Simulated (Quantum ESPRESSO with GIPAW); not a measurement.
**Solid-state NMR of RbH2PO4 by GIPAW**

Wanted: NMR shieldings for each site of RbH2PO4.

Program: Quantum ESPRESSO with GIPAW 8.0dev (patched build). Level of theory: DFT, PBEsol, plane-wave PAW (pslibrary 1.0.0 recipes), scalar-relativistic, GIPAW; a patched development version of the program. Results are calculated unless marked as measured.

### Step 1. Starting point

The structure is tetragonal, space group I-42d (No. 122). Conventional cell: a = 7.630 Å, b = 7.630 Å, c = 7.481 Å, α = 90.00°, β = 90.00°, γ = 90.00°. Nearest to Rb lie 8 O at 3.00 to 3.12 Å. P has 4 O at 1.56 Å nearest. O has 2 H at 1.21 to 2.65 Å and 1 P at 1.56 Å and 2 Rb at 3.00 to 3.12 Å nearest. Nearest to H lie 2 O at 1.21 Å. Farther neighbours and most contacts between anions are not listed.

The cell is a computed entry of the Materials Project; it need not be the form that is stable at ambient conditions.

This structure had its atoms relaxed beforehand (DFT, PBEsol, plane-wave PAW (pslibrary 1.0.0 recipes), Quantum ESPRESSO with GIPAW), starting from the database entry, since shieldings follow bond lengths closely.

### Step 2. Self-consistent run

The shielding is a linear response of the occupied states, which this run provides. It is converged far beyond what an energy needs, since the response uses the wavefunctions themselves. No empty states are asked for: the response is solved without them. The mesh has a spacing of 0.40 Å⁻¹ at most. The PAW files were made with ld1.x from the pslibrary 1.0.0 recipes, with GIPAW reconstruction switched on.

The input, run_scf.py:

```python
from ase import Atoms
from ase.calculators.espresso import Espresso, EspressoProfile

atoms = Atoms(
    ['Rb', 'Rb', 'P', 'P', 'O', 'O', 'O', 'O', 'O', 'O', 'O', 'O', 'H', 'H', 'H', 'H'],
    cell=[
        [-3.81499300, 3.81499300, 3.74031400],
        [3.81499300, -3.81499300, 3.74031400],
        [3.81499300, 3.81499300, -3.74031400],
    ],
    scaled_positions=[
        [0.25000000, 0.75000000, 0.50000000],
        [0.50000000, 0.50000000, -0.00000000],
        [0.75000000, 0.25000000, 0.50000000],
        [-0.00000000, -0.00000000, 0.00000000],
        [0.00902869, 0.46141286, 0.73169789],
        [0.74097131, 0.97266920, 0.95238417],
        [0.72971497, 0.27733080, 0.26830211],
        [0.02028503, 0.78858714, 0.04761583],
        [0.53858714, 0.27028503, 0.54761583],
        [0.21141286, 0.25902869, 0.23169789],
        [0.72266920, 0.99097131, 0.45238417],
        [0.02733080, 0.97971497, 0.76830211],
        [0.74068422, 0.12500000, 0.11568422],
        [0.00931578, 0.62500000, 0.88431578],
        [0.37500000, 0.25931578, 0.38431578],
        [0.87500000, 0.99068422, 0.61568422],
    ],
    pbc=True,
)
atoms.calc = Espresso(
    profile=EspressoProfile(command='mpirun -np 4 pw.x -nk 4', pseudo_dir='./'),
    pseudopotentials={
        'Rb': 'Rb.pbesol-spn-kjpaw_psl.1.0.0-gipaw.UPF',
        'P': 'P.pbesol-n-kjpaw_psl.1.0.0-gipaw.UPF',
        'O': 'O.pbesol-n-kjpaw_psl.1.0.0-gipaw.UPF',
        'H': 'H.pbesol-kjpaw_psl.1.0.0-gipaw.UPF',
    },
    input_data={
        'control': {'calculation': 'scf', 'prefix': 'x', 'outdir': './tmp/'},
        'system': {'ecutwfc': 55, 'ecutrho': 330, 'nbnd': 40},
        'electrons': {'conv_thr': 1.0e-10, 'mixing_beta': 0.7, 'electron_maxstep': 100},
    },
    kpts=(3, 3, 3),
    koffset=(0, 0, 0),
)
print('energy', atoms.get_potential_energy(), 'eV')
```

ASE writes espresso.pwi from it and starts pw.x, whose log goes to espresso.pwo.

Command:

```sh
python run_scf.py
```

What it wrote:

```text
Warning: card &CELL ignored
Warning: card &FCP ignored
Warning: card &RISM ignored

     using ibrav=0 with symmetry is DISCOURAGED, use correct ibrav instead

     bravais-lattice index     =            0
     lattice parameter (alat)  =      12.4059  a.u.
     unit-cell volume          =    1469.4410 (a.u.)^3
     number of atoms/cell      =           16
     number of atomic types    =            4
     number of electrons       =        80.00
     number of Kohn-Sham states=           40
     kinetic-energy cutoff     =      55.0000  Ry
     charge density cutoff     =     330.0000  Ry
     scf convergence threshold =      1.0E-10
     mixing beta               =       0.7000
     number of iterations used =            8  plain     mixing
     Exchange-correlation= SLA-PW-PSX-PSC
                           (   1   4  10   8   0   0   0)
[...]
Rb                9.00    85.46780     Rb( 1.00)
     P                 5.00    30.97376     P ( 1.00)
     O                 6.00    15.99900     O ( 1.00)
     H                 1.00     1.00800     H ( 1.00)

      8 Sym. Ops. (no inversion) found ( 4 have fractional translation)
[...]
number of k points=     6
[...]
Dense  grid:   148669 G-vectors     FFT dimensions: (  72,  72,  72)

     Smooth grid:    81069 G-vectors     FFT dimensions: (  60,  60,  60)

     Check: negative core charge=   -0.000004

     Initial potential from superposition of free atoms

     starting charge      79.9554, renormalised to      80.0000
     Starting wfcs are   60 randomized atomic wfcs

     Self-consistent Calculation

     iteration #  1     ecut=    55.00 Ry     beta= 0.70
     Davidson diagonalization with overlap
     ethr =  1.00E-02,  avg # of iterations =  2.0

     total energy              =    -913.36222490 Ry
     estimated scf accuracy    <       3.58546328 Ry

     iteration #  2     ecut=    55.00 Ry     beta= 0.70
     Davidson diagonalization with overlap
     ethr =  4.48E-03,  avg # of iterations =  7.3

     total energy              =    -915.56485933 Ry
     estimated scf accuracy    <       2.84287304 Ry

     iteration #  3     ecut=    55.00 Ry     beta= 0.70
     Davidson diagonalization with overlap
     ethr =  3.55E-03,  avg # of iterations =  2.0

     total energy              =    -915.36205520 Ry
     estimated scf accuracy    <       0.71539043 Ry

[...]
total energy              =    -915.97014161 Ry
[...]
iteration # 34     ecut=    55.00 Ry     beta= 0.70
     Davidson diagonalization with overlap
     ethr =  3.03E-13,  avg # of iterations =  1.3

     total energy              =    -915.97014161 Ry
     estimated scf accuracy    <          1.2E-10 Ry

     iteration # 35     ecut=    55.00 Ry     beta= 0.70
     Davidson diagonalization with overlap
     ethr =  1.51E-13,  avg # of iterations =  2.0

     End of self-consistent calculation
     [one-electron energies left out]

!    total energy              =    -915.97014161 Ry
     total all-electron energy =    -14489.474790 Ry
     estimated scf accuracy    <          8.6E-11 Ry

     The total energy is the sum of the following terms:
     one-electron contribution =    -195.82017708 Ry
     hartree contribution      =     138.07086470 Ry
     xc contribution           =    -109.81338439 Ry
     ewald contribution        =    -236.50886269 Ry
     one-center paw contrib.   =    -511.89858215 Ry

     convergence has been achieved in  35 iterations
[...]
JOB DONE.
```

The job ended after 2.3 min (4 MPI ranks of Arm Neoverse V1, shared host; peak memory 1.2 GiB; 9.1 min of CPU time).

It converged in 35 cycles to an estimated accuracy of 9e-11 Ry, on 6 irreducible k-points.

(Continued in part 2 of 2.)

[Banner, clock, file and message-heading lines were taken out of the pw.x and gipaw.x logs.]

[Logs are printed without paths, hosts, clocks, repeated set-up lines and the standing remarks that a program may print on its own settings, such as how far it seeks lower states.]

[Hosts, paths, dates, database ids (printed as entryN), source tags and the programs' standing remarks are cut or masked in the printed files.]

[Where no reference line passes its bar on scatter, no shift is given, so a measured shift of this compound may stand uncompared.]
